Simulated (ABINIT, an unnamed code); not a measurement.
# A GW chain in ABINIT: AlAs (F-43m), part 2 of 3

Aim: the G0W0 gap of AlAs (F-43m) on PBE, step by step.

ABINIT 10.8.3; PBE and many-body steps on it, plane waves. Known limits of the many-body steps: not at the basis limit; exchange with frozen shells missing; no spin-orbit coupling.

So far. Step 2 (Ground state): The gap is indirect, with the least direct gap 0.61 eV higher.

## (3) Bands along the symmetry lines

Level of this step: DFT, PBE, plane waves, norm-conserving pseudopotentials (ABINIT).

The cheap functional maps the bands first; the places of the edges decide which points the dearer methods must see.

File run.abi:

```
acell 3*1.0 Angstrom
rprim 
  0.000000000000 2.830400000000 2.830400000000
  2.830400000000 0.000000000000 2.830400000000
  2.830400000000 2.830400000000 -0.000000000000
ntypat 2
znucl 13 33
natom 2
typat 1 2
xred 
  0.000000000000 0.000000000000 0.000000000000
  0.250000000000 0.250000000000 0.250000000000
pp_dirpath "pseudos"
pseudos "Al.upf, As.upf"
ecut 38
iscf -2
irdden 1
kptopt 0
nkpt 50
kpt 
  0.00000000 0.00000000 0.00000000
  -0.06250000 -0.06250000 0.00000000
  -0.12500000 -0.12500000 0.00000000
  -0.18750000 -0.18750000 0.00000000
  -0.25000000 -0.25000000 0.00000000
  -0.31250000 -0.31250000 0.00000000
  -0.37500000 -0.37500000 0.00000000
  -0.43750000 -0.43750000 0.00000000
  -0.50000000 -0.50000000 0.00000000
  -0.48437500 -0.48437500 0.03125000
  -0.46875000 -0.46875000 0.06250000
  -0.45312500 -0.45312500 0.09375000
  -0.43750000 -0.43750000 0.12500000
  -0.42187500 -0.42187500 0.15625000
  -0.40625000 -0.40625000 0.18750000
  -0.39062500 -0.39062500 0.21875000
  -0.37500000 -0.37500000 0.25000000
  -0.37500000 0.00000000 0.37500000
  -0.32812500 0.00000000 0.32812500
  -0.28125000 0.00000000 0.28125000
  -0.23437500 0.00000000 0.23437500
  -0.18750000 0.00000000 0.18750000
  -0.14062500 0.00000000 0.14062500
  -0.09375000 0.00000000 0.09375000
  -0.04687500 0.00000000 0.04687500
  0.00000000 0.00000000 0.00000000
  0.00000000 0.00000000 0.06250000
  0.00000000 0.00000000 0.12500000
  0.00000000 0.00000000 0.18750000
  0.00000000 0.00000000 0.25000000
  0.00000000 0.00000000 0.31250000
  0.00000000 0.00000000 0.37500000
  0.00000000 0.00000000 0.43750000
  -0.00000000 -0.00000000 0.50000000
  -0.06250000 -0.03125000 0.46875000
  -0.12500000 -0.06250000 0.43750000
  -0.18750000 -0.09375000 0.40625000
  -0.25000000 -0.12500000 0.37500000
  -0.31250000 -0.15625000 0.34375000
  -0.37500000 -0.18750000 0.31250000
  -0.43750000 -0.21875000 0.28125000
  -0.50000000 -0.25000000 0.25000000
  -0.50000000 -0.28125000 0.21875000
  -0.50000000 -0.31250000 0.18750000
  -0.50000000 -0.34375000 0.15625000
  -0.50000000 -0.37500000 0.12500000
  -0.50000000 -0.40625000 0.09375000
  -0.50000000 -0.43750000 0.06250000
  -0.50000000 -0.46875000 0.03125000
  -0.50000000 -0.50000000 0.00000000
istwfk *1
nband 16
nbdbuf 2
tolwfr 1e-08
nstep 40
prtwf 0
prtvol 0
indata_prefix "in"
outdata_prefix "out"
tmpdata_prefix "tmp"
```

On the command line:

```console
OMP_NUM_THREADS=1 mpirun -n 4 abinit run.abi > log
```

Numbers of over 12 decimals in the logs are rounded to 6 here.

The log of the run:

```text
.Version 10.8.3 of ABINIT. v10.8.2 released Aug 2026.

 Symmetries : space group F-4 3 m (#216); Bravais cF (face-center cubic)
[... echo of the input left out ...]
== DATASET  1 ==================================================================
-   mpi_nproc: 4, omp_nthreads: 1 (-1 if OMP is not activated)

--- !DatasetInfo
iteration_state: {dtset: 1, }
dimensions: {natom: 2, nkpt: 50, mband: 16, nsppol: 1, nspinor: 1, nspden: 1, mpw: 3479, }
cutoff_energies: {ecut:  38.0, pawecutdg:  -1.0, }
electrons: {nelect:   1.80000000E+01, charge:   0.00000000E+00, occopt:   1.00000000E+00, tsmear:   1.00000000E-02, }

 Real(R)+Recip(G) space primitive vectors, cartesian coordinates (Bohr,Bohr^-1):
 R(1)=  0.0000000  5.3486808  5.3486808  G(1)= -0.0934810  0.0934810  0.0934810
 R(2)=  5.3486808  0.0000000  5.3486808  G(2)=  0.0934810 -0.0934810  0.0934810
 R(3)=  5.3486808  5.3486808  0.0000000  G(3)=  0.0934810  0.0934810 -0.0934810
 Unit cell volume ucvol=  3.0603426E+02 bohr^3
 Angles (23,13,12)=  6.00000000E+01  6.00000000E+01  6.00000000E+01 degrees

 getcut: wavevector=  0.0000  0.0000  0.0000  ngfft=  45  45  45
         ecut(hartree)=     38.000   => boxcut(ratio)=   2.09621

--- Pseudopotential description ------------------------------------------------
- Al Generated using ONCVPSP code by D. R. Hamann
- 13.00000   3.00000  171031                  znucl, zion, pspdat
12 -101130 2 -1 1876                          pspcod,pspxc,lmax,lloc,mmax
     nproj     2     2     2
  pspatm : epsatm=    4.08140545
         --- l  ekb(1:nproj) -->
             0    5.126667    0.728291
             1    7.287548    0.832437
             2   -2.770497   -0.637722
 pspatm: atomic psp has been read  and splines computed

- As Generated using ONCVPSP code by D. R. Hamann
- 33.00000  15.00000  171031                  znucl, zion, pspdat
12 -101130 2 -1 1358                          pspcod,pspxc,lmax,lloc,mmax
     nproj     2     2     2
  pspatm : epsatm=   28.90894544
         --- l  ekb(1:nproj) -->
[...]
pspatm: atomic psp has been read  and splines computed

--------------------------------------------------------------------------------

================================================================================
 prteigrs : about to open file out_EIG
 Non-SCF case, kpt    1 (  0.00000  0.00000  0.00000), residuals and eigenvalues=
  1.55E-09  1.87E-09  7.87E-09  3.73E-09  6.09E-09  5.20E-09  2.74E-09  5.80E-09
  7.60E-09  7.84E-09  2.91E-09  4.41E-09  9.64E-09  3.43E-09  5.96E-09  4.58E-09
 -1.1350E+00 -1.1350E+00 -1.1350E+00 -1.1346E+00 -1.1346E+00 -3.0493E-01
  1.3128E-01  1.3128E-01  1.3128E-01  2.0643E-01  2.8906E-01  2.8906E-01
  2.8906E-01  4.5805E-01  4.6366E-01  4.6366E-01
 Non-SCF case, kpt    2 ( -0.06250 -0.06250  0.00000), residuals and eigenvalues=
  5.82E-09  1.07E-09  2.88E-09  3.11E-09  5.30E-09  7.33E-09  5.41E-09  2.36E-09
[...]
-1.1350E+00 -1.1350E+00 -1.1350E+00 -1.1346E+00 -1.1346E+00 -3.0304E-01
[...]
2.9726E-01  4.4072E-01  4.6621E-01  4.6930E-01
 Non-SCF case, kpt    3 ( -0.12500 -0.12500  0.00000), residuals and eigenvalues=
[...]
3.1882E-01  4.0317E-01  4.7383E-01  4.9834E-01
[...]
Non-SCF case, kpt   49 ( -0.50000 -0.46875  0.03125), residuals and eigenvalues=
[...]
Non-SCF case, kpt   50 ( -0.50000 -0.50000  0.00000), residuals and eigenvalues=
[...]
-1.1350E+00 -1.1349E+00 -1.1349E+00 -1.1346E+00 -1.1345E+00 -2.3272E-01
 -6.8119E-02  5.1431E-02  5.1431E-02  1.8406E-01  2.1584E-01  5.1072E-01
[...]
--- !ResultsGS
iteration_state: {dtset: 1, }
comment   : Summary of ground state results
lattice_vectors:
- [  0.0000000,   5.3486808,   5.3486808, ]
- [  5.3486808,   0.0000000,   5.3486808, ]
- [  5.3486808,   5.3486808,  -0.0000000, ]
lattice_lengths: [   7.56418,    7.56418,    7.56418, ]
lattice_angles: [ 60.000,  60.000,  60.000, ] # degrees, (23, 13, 12)
lattice_volume:   3.0603426E+02
convergence: {deltae:  0.000E+00, res2:  0.000E+00, residm:  9.979E-09, diffor:  0.000E+00, }
etotal    :  -1.08419062E+02
entropy   :   0.00000000E+00
fermie    :   1.31275568E-01
cartesian_stress_tensor: null
pressure_GPa: null
xred      :
- [  0.0000E+00,   0.0000E+00,   0.0000E+00, Al]
- [  2.5000E-01,   2.5000E-01,   2.5000E-01, As]
cartesian_forces: null
force_length_stats: {min: null, max: null, mean: null, }

 Integrated electronic density in atomic spheres:
 ------------------------------------------------
 Atom  Sphere_radius  Integrated_density
[...]
================================================================================

 ----iterations are completed or convergence reached----

 Mean square residual over all n,k,spin=   50.981E-10; max=  99.785E-10
 reduced coordinates (array xred) for    2 atoms
       0.000000000000      0.000000000000      0.000000000000
       0.250000000000      0.250000000000      0.250000000000

 cartesian coordinates (angstrom) at end:
    1      0.000000     0.000000     0.000000
    2      1.415200     1.415200     1.415200
 length scales=  1.889726125908  1.889726125908  1.889726125908 bohr
              =  1.000000000000  1.000000000000  1.000000000000 angstroms
 prteigrs : about to open file out_EIG
 Eigenvalues (hartree) for nkpt=  50  k points:
 kpt#   1, nband= 16, wtk=  1.00000, kpt=  0.0000  0.0000  0.0000 (reduced coord)
[...]
kpt#   2, nband= 16, wtk=  1.00000, kpt= -0.0625 -0.0625  0.0000 (reduced coord)
[...]
kpt#   3, nband= 16, wtk=  1.00000, kpt= -0.1250 -0.1250  0.0000 (reduced coord)
[...]
kpt#  49, nband= 16, wtk=  1.00000, kpt= -0.5000 -0.4687  0.0313 (reduced coord)
[...]
kpt#  50, nband= 16, wtk=  1.00000, kpt= -0.5000 -0.5000  0.0000 (reduced coord)
  -1.13502   -1.13490   -1.13490   -1.13458   -1.13453   -0.23272   -0.06812    0.05143
   0.05143    0.18406    0.21584    0.51072    0.51072    0.56330    0.59668    0.59803

== END DATASET(S) ==============================================================
================================================================================

 -outvars: echo values of variables after computation  --------
            nband          16
             nkpt          50
          spgroup         216
 [... the other variables as echoed above ...]

 Calculation completed.
```

Numbers from this step:

- gap: 1.436 eV
- k of the valence top: 0, 0, 0
- k of the conduction bottom: -0.5, -0.5, 0
- least direct gap: 2.045 eV

The gap is 1.436 eV, as in the run before at this level.

Electronic bands along the path, in eV, zero at the top of the highest filled band:

```csv
point,band 6,band 7,band 8,band 9,band 10,band 11,band 12,band 13
Γ,-11.87,0.00,0.00,0.00,2.04,4.29,4.29,4.29
halfway,-11.09,-3.21,-1.34,-1.34,2.59,3.78,6.84,6.84
X,-9.90,-5.43,-2.17,-2.17,1.44,2.30,10.33,10.33
halfway,-9.90,-5.35,-2.71,-2.08,1.80,3.03,9.53,9.58
U,-9.94,-5.17,-3.41,-1.80,2.24,4.98,8.18,8.33
jump to K,-9.94,-5.17,-3.41,-1.80,2.24,4.98,8.18,8.33
halfway,-11.03,-3.68,-2.00,-0.46,3.71,4.97,5.18,5.93
Γ,-11.87,0.00,0.00,0.00,2.04,4.29,4.29,4.29
halfway,-11.29,-3.39,-0.48,-0.48,2.62,4.92,4.92,6.45
L,-10.45,-5.57,-0.82,-0.82,2.14,4.69,4.69,7.76
halfway,-10.19,-5.26,-2.69,-1.54,3.67,4.25,6.69,7.66
W,-9.87,-5.08,-3.18,-2.82,4.33,5.65,5.71,6.07
halfway,-9.89,-5.28,-2.69,-2.54,2.50,3.41,8.13,8.86
X,-9.90,-5.43,-2.17,-2.17,1.44,2.30,10.33,10.33
```

The electronic bands as a text plot (rows in eV, shown from -8.0 to 6.9 only):

```
    6.6 |    +++           +++              +         ++++ ++
    6.0 |    +              +++++++                  +   +++
    5.3 |  ++                 +++  ++      +        +    + +
    4.7 | +              ++     ++++++   +++++++++++   ++   +
    4.1 |++  +                     ++++++           ++++++++
    3.5 |  ++ ++++      +     +++++++                ++     ++
    2.9 | +  +++  +    +   +++       +   ++++       +         ++
    2.2 |+      ++ ++++  ++           +++    +++++++         ++ +
    1.6 |         +++++++                                      ++
    1.0 |
    0.4 |
   -0.2 |****                   *************
   -0.9 |    *              ****   ***       ********
   -1.5 |  ** ****         *     ****    **         ***
   -2.1 |    *    *********     *                    * **     ***
   -2.7 |              **     ** **        *          *  ******
   -3.3 |     **         *****              *          *****
   -4.0 |       **              *            **
   -4.6 |         *         ****
   -5.2 |          *********                   **   *************
   -5.8 |                                        ***
   -6.4 |
   -7.1 |
   -7.7 |
         Γ           X  U|K            Γ         L        W     X
```

## (4) Empty states on the mesh, 6×6×6 mesh, 424 bands

The sums over transitions need many empty states on a uniform mesh; this step solves for them.

File run.abi:

```
acell 3*1.0 Angstrom
rprim 
  0.000000000000 2.830400000000 2.830400000000
  2.830400000000 0.000000000000 2.830400000000
  2.830400000000 2.830400000000 -0.000000000000
ntypat 2
znucl 13 33
natom 2
typat 1 2
xred 
  0.000000000000 0.000000000000 0.000000000000
  0.250000000000 0.250000000000 0.250000000000
pp_dirpath "pseudos"
pseudos "Al.upf, As.upf"
ecut 38
ngkpt 6 6 6
nshiftk 1
shiftk 0 0 0
kptopt 1
chksymbreak 0
irdden 1
istwfk *1
nband 424
prtvol 0
optdriver 6
gwr_task "HDIAGO"
paral_kgb 0
occopt 1
indata_prefix "in"
outdata_prefix "out"
tmpdata_prefix "tmp"
```

The log of the run:

```text
[banner, memory and clock lines left out]
.Version 10.8.3 of ABINIT. v10.8.2 released Aug 2026.

 Symmetries : space group F-4 3 m (#216); Bravais cF (face-center cubic)
[... echo of the input left out ...]
== DATASET  1 ==================================================================
-   mpi_nproc: 4, omp_nthreads: 1 (-1 if OMP is not activated)

--- !DatasetInfo
iteration_state: {dtset: 1, }
dimensions: {natom: 2, nkpt: 16, mband: 424, nsppol: 1, nspinor: 1, nspden: 1, mpw: 3479, }
cutoff_energies: {ecut:  38.0, pawecutdg:  -1.0, }
electrons: {nelect:   1.80000000E+01, charge:   0.00000000E+00, occopt:   1.00000000E+00, tsmear:   1.00000000E-02, }

.Using double precision arithmetic; gwpc =  8

- Reading GS density from: in_DEN

--- Pseudopotential description ------------------------------------------------
- Al Generated using ONCVPSP code by D. R. Hamann
- 13.00000   3.00000  171031                  znucl, zion, pspdat
12 -101130 2 -1 1876                          pspcod,pspxc,lmax,lloc,mmax
     nproj     2     2     2
  pspatm : epsatm=    4.08140545
         --- l  ekb(1:nproj) -->
             0    5.126667    0.728291
             1    7.287548    0.832437
             2   -2.770497   -0.637722
 pspatm: atomic psp has been read  and splines computed

- As Generated using ONCVPSP code by D. R. Hamann
- 33.00000  15.00000  171031                  znucl, zion, pspdat
12 -101130 2 -1 1358                          pspcod,pspxc,lmax,lloc,mmax
     nproj     2     2     2
  pspatm : epsatm=   28.90894544
         --- l  ekb(1:nproj) -->
             0    8.305110    0.874814
             1    4.929784    0.754498
             2  -10.035573   -4.078419
 pspatm: atomic psp has been read  and splines computed

   5.93826316E+02                                ecore*ucvol(ha*bohr**3)

 Total charge density [el/Bohr^3]
)     Maximum=    2.4008E+00  at reduced coord.    0.2444    0.2667    0.3333
)     Minimum=    1.5900E-03  at reduced coord.    0.0000    0.0000    0.0000
   Integrated=    1.8000E+01

 === KS gaps after direct diagonalization ===
 Indirect band gap semiconductor
 Fundamental gap:     1.436 (eV)
   VBM:     3.572 (eV) at k: [ 0.0000E+00,  0.0000E+00,  0.0000E+00]
   CBM:     5.009 (eV) at k: [ 5.0000E-01,  5.0000E-01,  0.0000E+00]
 Direct gap:         2.045 (eV) at k: [ 0.0000E+00,  0.0000E+00,  0.0000E+00]

== END DATASET(S) ==============================================================

 -outvars: echo values of variables after computation  --------
           etotal      0.0000000000E+00
            nband         424
             nkpt          16
          spgroup         216
 [... the other variables as echoed above ...]

 Calculation completed.
```

This step gave:

* gap: 1.436 eV
* k of the valence top: 0, 0, 0
* k of the conduction bottom: 0.5, 0.5, 0
* least direct gap: 2.045 eV
* k points computed: 16
* lowest point of the top converged band, above the valence top: 236.7813 eV

On this mesh the gap is 1.436 eV.

## (5) Screening, 6×6×6 mesh, 416 bands, screening to 326.5 eV

The RPA dielectric matrix is built and inverted for each q.

This step: RPA screening on PBE, plane waves, norm-conserving pseudopotentials.

run.abi, as its differences from that of step 4:

```diff
@@ -20,10 +20,11 @@
 chksymbreak 0
-irdden 1
 istwfk *1
-nband 424
-prtvol 0
-optdriver 6
-gwr_task "HDIAGO"
-paral_kgb 0
 occopt 1
+irdwfk 1
+optdriver 3
+nband 416
+ecuteps 12
+inclvkb 2
+awtr 1
+symchi 1
 indata_prefix "in"
```

The log of the run:

```text
.Version 10.8.3 of ABINIT. v10.8.2 released Aug 2026.

 Symmetries : space group F-4 3 m (#216); Bravais cF (face-center cubic)
[... echo of the input left out ...]
== DATASET  1 ==================================================================
-   mpi_nproc: 4, omp_nthreads: 1 (-1 if OMP is not activated)

--- !DatasetInfo
iteration_state: {dtset: 1, }
dimensions: {natom: 2, nkpt: 16, mband: 416, nsppol: 1, nspinor: 1, nspden: 1, mpw: 3479, }
cutoff_energies: {ecut:  38.0, pawecutdg:  -1.0, }
electrons: {nelect:   1.80000000E+01, charge:   0.00000000E+00, occopt:   1.00000000E+00, tsmear:   1.00000000E-02, }

 SCREENING: Calculation of the susceptibility and dielectric matrices

 Based on a program developped by R.W. Godby, V. Olevano, G. Onida, and L. Reining.
 Incorporated in ABINIT by V. Olevano, G.-M. Rignanese, and M. Torrent.
.Using double precision arithmetic ; gwpc =  8

[... cell and pseudopotentials left out ...]
--------------------------------------------------------------------------------

 ==== K-mesh for the wavefunctions ====
 Number of points in the irreducible wedge :    16
[... list of points left out ...]
 Together with 24 symmetry operations and time-reversal symmetry
 yields   216 points in the full Brillouin Zone.

 ==== Q-mesh for the screening function ====
 Number of points in the irreducible wedge :    16
[... list of points left out ...]
 Together with 24 symmetry operations and time-reversal symmetry
 yields   216 points in the full Brillouin Zone.

 setmesh: FFT mesh size selected  =    36x   36x   36
          total number of points  =        46656

 vcoul_init : cutoff-mode = AUXILIARY_FUNCTION
 q-points for optical limit:   1
     1)      0.000010    0.000020    0.000030

- screening: taking advantage of time-reversal symmetry
- Maximum band index for partially occupied states nbvw = 9
- Remaining bands to be divided among processors   nbcw = 407
- Number of bands treated by each node ~101

 Number of electrons calculated from density =   18.0000; Expected =   18.0000
 average of density, n =  0.058817
 r_s =    1.5952
 omega_plasma =   23.3941 [eV]

 calculating chi0 at frequencies [eV] :
  1    0.000000E+00    0.000000E+00
  2    0.000000E+00    2.339413E+01

--------------------------------------------------------------------------------
  q-point number  1        q = ( 0.000000, 0.000000, 0.000000) [r.l.u.]
--------------------------------------------------------------------------------
[... chi0 elements left out ...]
 For q-point:  0.000010 0.000020 0.000030
  dielectric constant =  10.1495
  dielectric constant without local fields =  11.5112

  Average fulfillment of the sum rule on Im[epsilon] for q-point    1 :    130.66  [%]
[... wings left out ...]
  q-point number  2        q = ( 0.166667, 0.000000, 0.000000) [r.l.u.]
--------------------------------------------------------------------------------
[... chi0 elements left out ...]
  Average fulfillment of the sum rule on Im[epsilon] for q-point    2 :    155.05  [%]

 [... 14 further q-points ...]
```

Numbers from this step:

- ε∞ with local fields, on this mesh, along the program's q direction: 10.15
- the same without local fields: 11.51
- plasma frequency: 23.39 eV
- plane waves in the screening matrix: 609

Local fields lower ε∞ by 12 %.

(Part 2 of 3 ends here.)

[Paths, hosts, dates, memory and timing lines, banners, echoed tables and standing remarks are left out of the program output.]

[Logs are printed without paths, hosts, clocks, repeated set-up lines and the standing remarks that a program may print on its own settings, such as how far it seeks lower states.]

[Runs of the session that timed out or met a known fault of the program may be left out.]

[Hosts, paths, dates, database ids (printed as entryN), source tags and the programs' standing remarks are cut or masked in the printed files.]

[G0W0 gaps are taken among the corrected bands and points alone; a level outside them can change the order at an edge.]

[Where the unnamed code stands beside ABINIT at settings called matched, ABINIT's density can come from a denser mesh and the files from another edition; pairs whose starting gaps differed by over 0.03 eV were left out, so agreement reads better than it is.]
